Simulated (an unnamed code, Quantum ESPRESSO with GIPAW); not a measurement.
# 17O assignment in NbPO5

The values are calculated: DFT, PBEsol, plane-wave PAW (pslibrary 1.0.0 recipes), scalar-relativistic, GIPAW shieldings (Quantum ESPRESSO with GIPAW, a patched development version); field gradients by the unnamed code. Shieldings are without the macroscopic shape term, which is common to all sites.

```xyz
14
Lattice="6.4043 0.0000 0.0000 0.0000 6.4043 0.0000 0.0000 0.0000 4.1196" Properties=species:S:1:pos:R:3 pbc="T T T"
Nb    0.0000    3.2022    0.8821
Nb    3.2022    0.0000    3.2375
P     0.0000    0.0000    2.0598
P     3.2022    3.2022    2.0598
O     1.2478    0.0000    2.9551
O     3.2022    4.4499    2.9551
O     5.1565    0.0000    2.9551
O     3.2022    1.9544    2.9551
O     4.4499    3.2022    1.1645
O     0.0000    5.1565    1.1645
O     1.9544    3.2022    1.1645
O     0.0000    1.2478    1.1645
O     0.0000    3.2022    3.2319
O     3.2022    0.0000    0.8877
```

The cell is an entry of the Crystallography Open Database; it need not be the form that is stable at ambient conditions. The coordinates shown are those after relaxation (atoms relaxed).

The O sites:

```
site  atom no.  atoms in cell  site symmetry       surroundings     bonds (Å)
O(1)         5              8              m  non-bridging on P  1.54 to 1.97
O(2)        13              2            4mm        bound to Nb         1.770
```

The lines, in order of position:

```
line  σ_iso (ppm)  relative area  span (ppm)   skew  |C_Q| (MHz)   η_Q
   A         39.7              4       183.1  -0.08         6.17  0.00
   B       -402.7              1       862.6   1.00         0.24  0.00
```

Simulated spectrum: 17O fast MAS, 23.5 T (135.7 MHz), central transition to second order, lines broadened by 6.8 ppm; the axis counts ppm from the isotropic position of the most shielded site, as −Δσ; rigid lattice, with dipolar and J couplings and satellite transitions left out.

offset (ppm), intensity and a bar:
```
      488       0.00 
      471       0.00 
      453       0.01 
      442       0.62 ###################
      436       0.06 ##
      420       0.00 
      402       0.00 
      384       0.00 
      368       0.00 
      351       0.00 
      333       0.00 
      317       0.00 
      299       0.00 
      282       0.00 
      264       0.00 
      248       0.00 
      231       0.00 
      213       0.00 
      197       0.00 
      179       0.00 
      162       0.00 
      146       0.00 
      128       0.00 
      111       0.00 
       93       0.00 
       77       0.00 
       59       0.00 
       42       0.00 
       26       0.00 
        8       0.02 #
       -7       1.00 ##############################
      -10       0.92 ############################
      -26       0.17 #####
      -43       0.01 
      -61       0.00 
      -77       0.00
```

Most prominent maxima (ppm: height): 442: 0.62, -7: 1.00.

Q: Assign the lines to the sites.

A: A is O(1) (non-bridging on P); B is O(2) (bound to Nb). The areas settle A and B, whose multiplicities are unique. O(2) lies on an axis of order three or more, which demands η_Q = 0 and an axial or isotropic tensor.

Measured cost of this study's runs, whether or not they are used above (PBEsol, NbPO5, 14 atoms, k-mesh 4×4×6), on shared hosts:

| program | run | cutoff | hardware | wall time |
| --- | --- | --- | --- | --- |
| unnamed code | SCF and fields at the nuclei | 420 eV | 4 threads of Arm Neoverse V1 | 7.8 s |

Each time is that of one step. Some steps read the files of earlier runs, which need not all be listed here.

[Banner, clock, file and message-heading lines were taken out of the pw.x and gipaw.x logs.]

[Logs are printed without paths, hosts, clocks, repeated set-up lines and the standing remarks that a program may print on its own settings, such as how far it seeks lower states.]

[Hosts, paths, dates, database ids (printed as entryN), source tags and the programs' standing remarks are cut or masked in the printed files.]

[This study's Quantum ESPRESSO runs used a patched development version (8.0dev).]
